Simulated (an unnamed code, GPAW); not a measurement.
## GeSe2 (model structure): what the settings do to the optical spectrum

Aim: to see which settings the spectrum of GeSe2 (model structure) depends on. The cell was made here by substitution or stacking, whether or not such a phase is known. The cell is first relaxed with the unnamed code.

Program: GPAW 26.7.0. Level of theory: DFT, RPBE, plane-wave PAW (GPAW data sets), scalar-relativistic, RPA, optical limit. Results are calculated unless marked as measured.

## (1) The starting structure

The cell holds 3 atoms: 2 Se and 1 Ge. Cell: a = 3.773 Å, b = 3.773 Å, c = 29.880 Å, α = 90.0°, β = 90.0°, γ = 90.0°. All S replaced by Se in a single layer of GeS2. Vacuum lies along c. The height across the vacuum is the one that the program set for its solve, not the one typed.

## (2) Relaxation

The structure was built or cut out here, so it is relaxed before any spectrum is computed.

This step: DFT, RPBE, plane-wave PAW, default files, scalar-relativistic, relaxation (unnamed code).

Contents of input.yaml:

```yaml
crystal:
  lattice:
    - [3.77267815, 0.0, 0.0]
    - [0.0, 3.77267815, 0.0]
    - [0.0, 0.0, 18.80997154]
  atoms:
    - { symbol: Se, position: [0.0, 0.0, 0.58080497] }
    - { symbol: Se, position: [0.5, 0.5, 0.41919503] }
    - { symbol: Ge, position: [0.0, 0.5, 0.5] }
  periodic: [true, true, false]
kpoints:
  mp_grid: { grid: [6, 6, 1] }
scf:
  occupations: { method: fermi_dirac, width: 0.05 }
hamiltonian:
  xc: rpbe
output:
  forces: true
  stress: true
  write_density: true
  write_potential: true
  elf: true
  volumetric_format: npy
relax:
  f_tol: 0.02
  max_steps: 50
  cell: {}
```

Started as:

```console
> dft run input.yaml --threads 1 --pin off --max-ram 4096MiB --backend cpu --events-out ev --progress --plain --runs-dir out
```

Numbers of over 12 decimals in the logs are rounded to 6 here.

What it wrote:

```text
[...]
--- Relaxed structure (3 steps of the walk, 3 accepted, 1 SCFs on fresh bases) ---
  F+E_penalty+E_count = -15251.73025689 eV   max|allowed force component| = 1.928e-4 eV/Å   (the final SCF, on the basis selected at the relaxed cell)
  cell:  # Å, volume = 423.8489 Å³
    - [3.766318, 0, 0]
    - [0, 3.766318, 0.0]
    - [0, 0.0, 29.879757]
  atoms:
    - { symbol: Se, position: [0, 0, 0.366093] }
    - { symbol: Se, position: [0.5, 0.5, 0.263430] }
    - { symbol: Ge, position: [0, 0.5, 0.314761] }
[key lines of the parts left out:]
SCF converged after 6 iterations
Free energy (F): -15251.730257 eV
Fermi energy:    -4.654195 eV
P = ½ c Tr σ = 0.0027 N/m
```

Elapsed: 35 s, on 1 thread of Arm Neoverse V2, shared host; peak memory 0.52 GiB.

With the open boundary the program solves in a cell lengthened to 29.9 Å along the normal; volumes below are of that cell.

Step by step:

| step | energy less that of the first step (eV) | largest force component (eV/Å) | volume (Å³) |
| --- | --- | --- | --- |
| 1 | 0.0000 | 0.1368 | 425.28 |
| 2 | -0.0010 | 0.0934 | 422.74 |
| 3 | -0.0018 | 0.0003 | 423.85 |
| 4* | -0.0018 | 0.0002 | 423.85 |

Relaxation steps marked * repeat the geometry before them on a plane-wave basis chosen anew for their cell, so energy and pressure can jump there.

The run keeps the 8 symmetry operations that it works with, so distortions that break them were not tested.

| cell as run | before | after | change |
| --- | --- | --- | --- |
| a (Å) | 3.773 | 3.766 | -0.2 % |
| b (Å) | 3.773 | 3.766 | -0.2 % |

The atoms that moved most (Å, along periodic axes as changes of fractional coordinates times the final cell, across vacuum about the mean position):

| atom | dx | dy | dz | length |
| --- | --- | --- | --- | --- |
| Se2 | 0.000 | 0.000 | -0.014 | 0.014 |
| Se1 | 0.000 | 0.000 | 0.014 | 0.014 |

Final coordinates:

```cif
data_structure
_symmetry_space_group_name_H-M 'P 1'
_symmetry_Int_Tables_number 1
_cell_length_a 3.7663
_cell_length_b 3.7663
_cell_length_c 29.8798
_cell_angle_alpha 90.000
_cell_angle_beta 90.000
_cell_angle_gamma 90.000
_cell_volume 423.85
loop_
_atom_site_label
_atom_site_type_symbol
_atom_site_fract_x
_atom_site_fract_y
_atom_site_fract_z
_atom_site_occupancy
Se1 Se 0.00000 0.00000 0.36609 1
Se2 Se 0.50000 0.50000 0.26343 1
Ge3 Ge 0.00000 0.50000 0.31476 1
```

The relaxation ends with a largest force component of 1.9e-4 eV/Å.

## (3) Ground state

The self-consistent density comes first; it also tells whether there is a gap, which decides the occupations and the need for a Drude term.

This step: DFT, RPBE, plane-wave PAW (GPAW data sets), scalar-relativistic, ground state (GPAW 26.7.0).

The cell differs from the one that the last finished run ended in (c 29.880 → 18.810 Å).

Contents of gs.py:

```python
from ase import Atoms
from ase.dft.bandgap import bandgap
from gpaw import GPAW, PW, FermiDirac

atoms = Atoms(['Se', 'Se', 'Ge'],
              cell=[[3.766318010100, 0.000000000000, 0.000000000000],
                    [0.000000000000, 3.766318010100, 0.000000000000],
                    [0.000000000000, 0.000000000000, 18.809971540000]],
              scaled_positions=[[1.000000000000, 1.000000000000, 0.581540236700],
                                [0.500000000000, 0.500000000000, 0.418459763300],
                                [1.000000000000, 0.500000000000, 0.500000000000]],
              pbc=[True, True, False])
atoms.calc = GPAW(mode=PW(400), xc='RPBE', kpts={'size': (6, 6, 1), 'gamma': True},
                  occupations=FermiDirac(0.05), maxiter=150, txt='gs.txt')
print('energy (eV)', atoms.get_potential_energy())
print('Fermi level (eV)', atoms.calc.get_fermi_level())
print('valence electrons', atoms.calc.get_number_of_electrons())
print('gap (eV)', bandgap(atoms.calc, output=None)[0])
print('direct gap (eV)', bandgap(atoms.calc, direct=True, output=None)[0])
atoms.calc.write('gs.gpw')
```

Started as:

```console
> OMP_NUM_THREADS=1 python gs.py
```

What it wrote:

```text
__  _  _
 | _ |_)|_||  |
 |__||  | ||/\| - 26.7.0

Versions:
  Python: 3.12.14
  ASE:    3.29.0
  Numpy:  2.5.5
  Scipy:  1.18.1
  Libxc:  7.0.0

Input parameters:
  mode=PW(ecut=400.0),
  kpts=MonkhorstPack(size=(6, 6, 1), gamma=True),
  maxiter=150,
  occupations=Occupations(name='fermi-dirac', width=0.05, fixmagmom=False),
  xc=XC(name='RPBE')

Diagonalizing LCAO Hamiltonian
Converting LCAO to pw mode
   .--------.
[...]
|         10 |         2.760 |     0.000 |
|         11 |         2.760 |     0.000 |

Gap: 0.573 eV
Transition (v -> c):
  (s=0, k=12, n=7, [0.50, 0.00, 0.00]) -> (s=0, k=0, n=8, [0.00, 0.00, 0.00])
Direct/indirect transitions are different
Direct gap: 0.819 eV
Transition at: (s=0, k=12, n=7, [0.50, 0.00, 0.00])
vacuum-level: 2.811  # V

--- standard output ---
energy (eV) -11.299212
Fermi level (eV) -1.850366
valence electrons 16.0
gap (eV) 0.573071
direct gap (eV) 0.818677
[key lines of the parts left out:]
Converged in 11 steps
Free energy:     -11.299313
dipole moment: (-26.067672, -13.847004, 0.000719)  # |e|*Ang
```

Numbers from this step:

* energy: -11.30 eV
* Fermi energy: -1.850 eV
* gap on the k-mesh: 0.5731 eV
* direct gap on the mesh: 0.8187 eV
* electrons: 16

There is a gap, 0.57 eV on this mesh (points off the mesh can give less), so no carriers' term is needed.

## (4) Bands for the response

The response needs many more empty bands than the density does.

This step: DFT, RPBE, plane-wave PAW (GPAW data sets), scalar-relativistic, bands at fixed density (GPAW 26.7.0).

Contents of nscf.py:

```python
from ase.dft.bandgap import bandgap
from gpaw import GPAW, FermiDirac

calc = GPAW('gs.gpw').fixed_density(kpts={'size': (18, 18, 1), 'gamma': True}, nbands=56, convergence={'bands': 50},
                                    occupations=FermiDirac(0.001), txt='nscf.txt')
print('gap (eV)', bandgap(calc, output=None)[0])
print('direct gap (eV)', bandgap(calc, direct=True, output=None)[0])
print('top band over the Fermi level (eV)', min(calc.get_eigenvalues(kpt=k)[49] for k in range(len(calc.get_ibz_k_points()))) - calc.get_fermi_level())
calc.write('full.gpw', mode='all')
```

Started as:

```console
> OMP_NUM_THREADS=1 python nscf.py
```

What it wrote:

```text
Diagonalizing LCAO Hamiltonian
Converting LCAO to pw mode
convergence criteria:
- Maximum integral of absolute [eigenst]ate change: 4e-08 eV^2 / valence electron
maximum number of iterations: 150

SCF iterations
|iter     |      energy | eigst |  dens |
|iter:   1||             | +3.67 |       |
|iter:   2||             | +2.32 |       |
|iter:   3||             | +1.26 |       |
[...]
|iter:  12||             | -6.41 |       |
|iter:  13||             | -6.94 |       |
|iter:  14||             | -7.44c|       |
SCF steps: 14
  __  _  _
 | _ |_)|_||  |
 |__||  | ||/\| - 26.7.0

Versions:
  Python: 3.12.14
  ASE:    3.29.0
  Numpy:  2.5.5
  Scipy:  1.18.1
  Libxc:  7.0.0

Input parameters:
  mode=PW(ecut=400.0),
  convergence={'bands': 50},
  gpts=array([18, 18, 90]),
  kpts=MonkhorstPack(size=(18, 18, 1), gamma=True),
  maxiter=150,
  nbands=56,
  occupations=Occupations(name='fermi-dirac', width=0.001, fixmagmom=False),
  parallel={},
  xc=XC(name='RPBE')

--- standard output ---
gap (eV) 0.573071
direct gap (eV) 0.818677
top band over the Fermi level (eV) 17.157334
```

## (5) Dielectric function, RPA

Local fields let the induced charge screen the field inside the cell, which as a rule lowers ε, most along directions where the density is uneven.

This step: DFT, RPBE, plane-wave PAW (GPAW data sets), scalar-relativistic, RPA, optical limit (GPAW 26.7.0).

Contents of df.py:

```python
from gpaw.response.df import DielectricFunction

df = DielectricFunction('full.gpw', frequencies={'type': 'nonlinear', 'domega0': 0.03, 'omega2': 8},
                        ecut=30,
                        eta=0.1,
                        nbands=50,
                        truncation='2D',
                        txt='df.txt')
for direction in ['x', 'z']:
    df.get_polarizability(xc='RPA', direction=direction, filename=f'df_{direction}.csv')
```

Started as:

```console
> OMP_NUM_THREADS=1 python df.py
```

What it wrote:

```text
Using integrator: PointIntegrator
NonLinearFrequencyDescriptor(from 0.000 to 33.419 eV, 409 points)
Nonperiodic BCs:  [False False  True]
Using integrator: PointIntegrator
NonLinearFrequencyDescriptor(from 0.000 to 33.419 eV, 409 points)
Nonperiodic BCs:  [False False  True]

Calculating chi0 body with:
    Ground state adapter containing:
    Number of spins: 1
    Number of kpoints: 324
    Number of irreducible kpoints: 100
    Number of completely occupied states: 8
    Number of partially occupied states: 8

    Linear response parametrization:
    q_c: [0.0, 0.0, 0.0]
[...]
Calculating chi0 optical extensions with:
    Ground state adapter containing:
    Number of spins: 1
    Number of kpoints: 324
    Number of irreducible kpoints: 100
    Number of completely occupied states: 8
    Number of partially occupied states: 8

    Linear response parametrization:
    Number of frequency points: 409
    Planewave cutoff: 30.0
    Number of bands: 50
    Number of planewaves: 105
    Broadening (eta): 0.1
Integrating chi0 head and wings.

Symmetries of q_c:
    Direct symmetries (Uq -> q): 4
    Indirect symmetries (TUq -> q): 4
In total 8 allowed symmetries.

100 groups of equivalent kpoints. 69.135802% reduction.

Integral kind: spectral function wings
```

Numbers from this step:

* static polarisability along x: 2.899 Å
* strongest absorbance peak: 4.684 eV
* peak absorbance: 15.01 %

The absorbance of the free sheet, E ∥ x has structure finer than the step of the table below, so its rows give means over 0.5 eV, whole bins alone (the curve runs from 0 to 15.0 eV). Peaks (eV: height): 3.64: 13.6, 4.70: 15.0, 5.61: 8.43, 6.33: 9.30, 8.27: 10.1, 10.95: 6.93.

Values under the direct gap are tails of Lorentzian lines. The absorbance of the free sheet, E ∥ x by photon energy; means over each step:

| photon energy (eV) | absorbance of the free sheet, E ∥ x (%) |
| --- | --- |
| 0.5 | 0.0251 |
| 1.0 | 0.505 |
| 1.5 | 0.468 |
| 2.0 | 0.304 |
| 2.5 | 0.724 |
| 3.0 | 1.91 |
| 3.5 | 9.83 |
| 4.0 | 10.0 |
| 4.5 | 11.3 |
| 5.0 | 8.56 |
| 5.5 | 7.27 |
| 6.0 | 5.76 |
| 6.5 | 7.83 |
| 7.0 | 8.37 |
| 7.5 | 9.29 |
| 8.0 | 9.60 |
| 8.5 | 8.28 |
| 9.0 | 7.68 |
| 9.5 | 7.05 |
| 10.0 | 6.20 |
| 10.5 | 5.28 |
| 11.0 | 6.26 |
| 11.5 | 4.97 |
| 12.0 | 4.68 |
| 12.5 | 4.85 |
| 13.0 | 3.80 |
| 13.5 | 3.22 |
| 14.0 | 3.34 |
| 14.5 | 3.39 |

## (6) Local-field cutoff, 130 eV

The size of the dielectric matrix is changed.

Contents of df.py:

```python
from gpaw.response.df import DielectricFunction

df = DielectricFunction('full.gpw', frequencies={'type': 'nonlinear', 'domega0': 0.03, 'omega2': 8},
                        ecut=130,
                        eta=0.1,
                        nbands=50,
                        truncation='2D',
                        txt='df.txt')
for direction in ['z']:
    df.get_polarizability(xc='RPA', direction=direction, filename=f'df_{direction}.csv')
```

Started as:

```console
> OMP_NUM_THREADS=1 python df.py
```

What it wrote:

```text
Using integrator: PointIntegrator
NonLinearFrequencyDescriptor(from 0.000 to 33.419 eV, 409 points)
Nonperiodic BCs:  [False False  True]
Using integrator: PointIntegrator
NonLinearFrequencyDescriptor(from 0.000 to 33.419 eV, 409 points)
Nonperiodic BCs:  [False False  True]

Calculating chi0 body with:
    Ground state adapter containing:
    Number of spins: 1
    Number of kpoints: 324
    Number of irreducible kpoints: 100
    Number of completely occupied states: 8
    Number of partially occupied states: 8

    Linear response parametrization:
    q_c: [0.0, 0.0, 0.0]
    Number of frequency points: 409
    Planewave cutoff: 130.0
    Number of bands: 50
    Number of planewaves: 903
    Broadening (eta): 0.1

Integrating chi0 body.

Symmetries of q_c:
    Direct symmetries (Uq -> q): 4
    Indirect symmetries (TUq -> q): 4
In total 8 allowed symmetries.

100 groups of equivalent kpoints. 69.135802% reduction.

Integral kind: spectral function

Calculating chi0 optical extensions with:
    Ground state adapter containing:
    Number of spins: 1
    Number of kpoints: 324
    Number of irreducible kpoints: 100
    Number of completely occupied states: 8
    Number of partially occupied states: 8

    Linear response parametrization:
    Number of frequency points: 409
    Planewave cutoff: 130.0
    Number of bands: 50
    Number of planewaves: 903
    Broadening (eta): 0.1
Integrating chi0 head and wings.

Symmetries of q_c:
    Direct symmetries (Uq -> q): 4
    Indirect symmetries (TUq -> q): 4
In total 8 allowed symmetries.

100 groups of equivalent kpoints. 69.135802% reduction.

Integral kind: spectral function wings
```

The run ended with an error.

## (7) Broadening, 0.3 eV

The broadening is typed; it stands in for lifetimes and for the finite mesh, and it sets peak heights.

Contents of df.py:

```python
from gpaw.response.df import DielectricFunction

df = DielectricFunction('full.gpw', frequencies={'type': 'nonlinear', 'domega0': 0.03, 'omega2': 8},
                        ecut=30,
                        eta=0.3,
                        nbands=50,
                        truncation='2D',
                        txt='df.txt')
for direction in ['x']:
    df.get_polarizability(xc='RPA', direction=direction, filename=f'df_{direction}.csv')
```

Started as:

```console
> OMP_NUM_THREADS=1 python df.py
```

What it wrote:

```text
Using integrator: PointIntegrator
NonLinearFrequencyDescriptor(from 0.000 to 33.419 eV, 409 points)
Nonperiodic BCs:  [False False  True]
Using integrator: PointIntegrator
NonLinearFrequencyDescriptor(from 0.000 to 33.419 eV, 409 points)
Nonperiodic BCs:  [False False  True]

Calculating chi0 body with:
    Ground state adapter containing:
    Number of spins: 1
    Number of kpoints: 324
    Number of irreducible kpoints: 100
    Number of completely occupied states: 8
    Number of partially occupied states: 8

    Linear response parametrization:
    q_c: [0.0, 0.0, 0.0]
[...]
Calculating chi0 optical extensions with:
    Ground state adapter containing:
    Number of spins: 1
    Number of kpoints: 324
    Number of irreducible kpoints: 100
    Number of completely occupied states: 8
    Number of partially occupied states: 8

    Linear response parametrization:
    Number of frequency points: 409
    Planewave cutoff: 30.0
    Number of bands: 50
    Number of planewaves: 105
    Broadening (eta): 0.3
Integrating chi0 head and wings.

Symmetries of q_c:
    Direct symmetries (Uq -> q): 4
    Indirect symmetries (TUq -> q): 4
In total 8 allowed symmetries.

100 groups of equivalent kpoints. 69.135802% reduction.

Integral kind: spectral function wings
```

Read-outs, printed or worked out from the files:

* static polarisability along x: 2.869 Å
* strongest absorbance peak: 4.674 eV
* peak absorbance: 10.72 %

The absorbance of the free sheet has structure finer than the step of the table below, so its rows give means over 0.5 eV, whole bins alone (the curve runs from 0 to 15.0 eV). Peaks (eV: height): base run 3.64: 13.6, 4.70: 15.0, 5.61: 8.43, 6.33: 9.30, 8.27: 10.1, 10.95: 6.93; broadening, 0.3 eV 4.65: 10.7, 8.09: 9.03.

The runs together. The absorbance of the free sheet by photon energy; means over each step:

| photon energy (eV) | base run (%) | broadening, 0.3 eV (%) |
| --- | --- | --- |
| 0.5 | 0.0251 | 0.0557 |
| 1.0 | 0.505 | 0.363 |
| 1.5 | 0.468 | 0.511 |
| 2.0 | 0.304 | 0.562 |
| 2.5 | 0.724 | 1.13 |
| 3.0 | 1.91 | 2.88 |
| 3.5 | 9.83 | 7.64 |
| 4.0 | 10.0 | 9.23 |
| 4.5 | 11.3 | 9.95 |
| 5.0 | 8.56 | 8.71 |
| 5.5 | 7.27 | 7.21 |
| 6.0 | 5.76 | 6.71 |
| 6.5 | 7.83 | 7.53 |
| 7.0 | 8.37 | 8.16 |
| 7.5 | 9.29 | 8.83 |
| 8.0 | 9.60 | 8.98 |
| 8.5 | 8.28 | 8.23 |
| 9.0 | 7.68 | 7.53 |
| 9.5 | 7.05 | 7.03 |
| 10.0 | 6.20 | 6.27 |
| 10.5 | 5.28 | 5.70 |
| 11.0 | 6.26 | 5.86 |
| 11.5 | 4.97 | 5.18 |
| 12.0 | 4.68 | 4.84 |
| 12.5 | 4.85 | 4.69 |
| 13.0 | 3.80 | 4.02 |
| 13.5 | 3.22 | 3.53 |
| 14.0 | 3.34 | 3.47 |
| 14.5 | 3.39 | 3.47 |

The static polarisability goes from 2.90 to 2.87 Å and the strongest peak goes from 4.68 to 4.67 eV.

## (8) Fewer bands

Transitions reach only as high as the empty bands summed, and the bands left out also lower the static response.

df.py: that of step 7 with these lines changed.

```diff
@@ -4,4 +4,4 @@
                         ecut=30,
-                        eta=0.3,
-                        nbands=50,
+                        eta=0.1,
+                        nbands=22,
                         truncation='2D',
```

Started as:

```console
> OMP_NUM_THREADS=1 python df.py
```

What it wrote:

```text
Using integrator: PointIntegrator
NonLinearFrequencyDescriptor(from 0.000 to 26.101 eV, 371 points)
Nonperiodic BCs:  [False False  True]
Using integrator: PointIntegrator
NonLinearFrequencyDescriptor(from 0.000 to 26.101 eV, 371 points)
Nonperiodic BCs:  [False False  True]

Calculating chi0 body with:
    Ground state adapter containing:
    Number of spins: 1
    Number of kpoints: 324
    Number of irreducible kpoints: 100
    Number of completely occupied states: 8
    Number of partially occupied states: 8

    Linear response parametrization:
    q_c: [0.0, 0.0, 0.0]
[...]
Calculating chi0 optical extensions with:
    Ground state adapter containing:
    Number of spins: 1
    Number of kpoints: 324
    Number of irreducible kpoints: 100
    Number of completely occupied states: 8
    Number of partially occupied states: 8

    Linear response parametrization:
    Number of frequency points: 371
    Planewave cutoff: 30.0
    Number of bands: 22
    Number of planewaves: 105
    Broadening (eta): 0.1
Integrating chi0 head and wings.

Symmetries of q_c:
    Direct symmetries (Uq -> q): 4
    Indirect symmetries (TUq -> q): 4
In total 8 allowed symmetries.

100 groups of equivalent kpoints. 69.135802% reduction.

Integral kind: spectral function wings
```

This step gave:

```
static polarisability along x : 2.861 Å
strongest absorbance peak     : 4.701 eV
peak absorbance               : 15.00 %
```

The runs together. Absorbance of the free sheet against photon energy; read off at these points:

| photon energy (eV) | base run (%) | fewer bands (%) |
| --- | --- | --- |
| 0.00 | 0 | 0 |
| 0.50 | 0.0182 | 0.0180 |
| 1.00 | 0.517 | 0.512 |
| 1.50 | 0.500 | 0.497 |
| 2.00 | 0.307 | 0.302 |
| 2.50 | 0.695 | 0.676 |
| 3.00 | 1.57 | 1.54 |
| 3.50 | 10.2 | 10.1 |
| 3.64 | 13.5 | 13.4 |
| 4.00 | 11.4 | 11.2 |
| 4.50 | 11.2 | 10.7 |
| 4.70 | 15.0 | 15.0 |
| 5.00 | 7.13 | 7.42 |
| 5.50 | 7.46 | 7.41 |
| 6.00 | 4.71 | 4.80 |
| 6.33 | 9.27 | - |
| 6.50 | 7.22 | - |
| 7.00 | 8.36 | - |
| 7.50 | 9.49 | - |
| 8.00 | 9.42 | - |
| 8.27 | 10.1 | - |
| 8.50 | 7.89 | - |
| 9.00 | 7.39 | - |
| 9.50 | 7.13 | - |
| 10.00 | 6.45 | - |
| 10.50 | 5.50 | - |
| 11.00 | 6.82 | - |
| 11.50 | 5.00 | - |
| 12.00 | 4.81 | - |
| 12.50 | 4.99 | - |
| 13.00 | 3.69 | - |
| 13.50 | 3.16 | - |
| 14.00 | 3.31 | - |
| 14.50 | 3.38 | - |

The static polarisability goes from 2.90 to 2.86 Å and the strongest peak goes from 4.68 to 4.70 eV.

(Part 1 of 2 ends here.)

[Machine, clock and banner lines and Python warnings are left out of the logs.]

[Logs are printed without paths, hosts, clocks, repeated set-up lines and the standing remarks that a program may print on its own settings, such as how far it seeks lower states.]

[Hosts, paths, dates, database ids (printed as entryN), source tags and the programs' standing remarks are cut or masked in the printed files.]
